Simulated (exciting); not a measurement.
Two BSE runs for the Zr L₃ edge of ZrPbO3, space group Pm-3m. Run A: exciting, all-electron LAPW+lo, LDA, exchange and screened direct term (singlet BSE), 3×3×3 shifted k points, 32 conduction bands, |G+q| up to 3 bohr⁻¹ (2 in the exchange term), full RPA screening with nempty = 58, Lorentzian half width 0.79 eV. Run B has a fault in its input.

Energy from the Kohn–Sham onset, core level to the lowest empty state found on the meshes used; one zero for both, scaled to A's maximum:

```csv
E (eV),A,B
-8.5,0.02,0.01
-8.0,0.02,0.02
-7.5,0.02,0.02
-7.0,0.02,0.02
-6.5,0.03,0.03
-6.0,0.03,0.03
-5.5,0.04,0.04
-5.0,0.05,0.04
-4.5,0.06,0.05
-4.0,0.08,0.07
-3.5,0.11,0.10
-3.0,0.17,0.14
-2.5,0.27,0.21
-2.0,0.47,0.35
-1.5,0.83,0.63
-1.0,0.97,0.97
-0.5,0.65,0.82
0.0,0.42,0.51
0.5,0.35,0.38
1.0,0.40,0.38
1.5,0.58,0.51
2.0,0.80,0.74
2.5,0.67,0.75
3.0,0.40,0.48
3.5,0.24,0.29
4.0,0.16,0.19
4.5,0.12,0.13
5.0,0.10,0.10
5.5,0.09,0.09
6.0,0.09,0.09
6.5,0.08,0.08
7.0,0.07,0.07
7.5,0.07,0.07
8.0,0.06,0.06
8.5,0.06,0.06
9.0,0.06,0.06
9.5,0.05,0.06
10.0,0.05,0.05
10.5,0.05,0.05
11.0,0.06,0.06
11.5,0.07,0.06
12.0,0.07,0.07
12.5,0.08,0.08
13.0,0.08,0.08
13.5,0.08,0.08
14.0,0.08,0.08
14.5,0.08,0.08
15.0,0.08,0.08
15.5,0.07,0.07
16.0,0.07,0.07
16.5,0.06,0.07
17.0,0.06,0.07
17.5,0.06,0.07
18.0,0.06,0.06
18.5,0.05,0.06
19.0,0.05,0.05
19.5,0.05,0.05
20.0,0.05,0.05
20.5,0.04,0.04
21.0,0.05,0.04
```

Q: What most likely went wrong in run B?

The basis cutoff rgkmax is far too low (basis cutoff rgkmax from 7 to 4.5). The spectrum differs from run A by 17 % r.m.s. Moving the earlier curve by +0.2 eV leaves 4 %. The highest maximum lies at -0.9 eV (0.99), against -1.2 eV (1.00). The first bright state moves from -1.16 to -0.90 eV. The lowest bare transition of this run lies at 0.39 eV, against 0.21. A small basis shifts bands and core levels against each other. Other settings could leave a like mark; this is the change that was made.

Measured cost of this study's runs, whether or not they are used above (exciting, LDA, LAPW, ZrPbO3, 5 atoms), on shared hosts:

| run | k-mesh | empty bands | hardware | runs | wall time |
| --- | --- | --- | --- | --- | --- |
| SCF | 4×4×4 | – | 2 MPI ranks of Arm Neoverse V1 | 2 | 93 s to 1.7 min each |
| core-level BSE | 3×3×3 | 32 | 2 MPI ranks of Arm Neoverse V1 | 1 | 16 min |
| independent-particle core spectrum, from stored matrix elements | 3×3×3 | 32 | 2 threads of Arm Neoverse V1 | 1 | 3 s |
| core-level BSE without the direct term, from stored matrix elements | 3×3×3 | 32 | 2 threads of Arm Neoverse V1 | 1 | 42 s |
| core-level BSE without exchange, from stored matrix elements | 3×3×3 | 32 | 2 threads of Arm Neoverse V1 | 1 | 42 s |
| SCF (altered settings) | 4×4×4 | – | 2 MPI ranks of Arm Neoverse V1 | 1 | 40 s |
| core-level BSE (altered settings) | 3×3×3 | 32 | 2 MPI ranks of Arm Neoverse V1 | 1 | 14 min |

Each time is that of one step. Some steps read the files of earlier runs, which need not all be listed here.

[Banner, clock and machine lines of the logs are left out without a mark of their own.]

[Logs are printed without paths, hosts, clocks, repeated set-up lines and the standing remarks that a program may print on its own settings, such as how far it seeks lower states.]

[Hosts, paths, dates, database ids (printed as entryN), source tags and the programs' standing remarks are cut or masked in the printed files.]
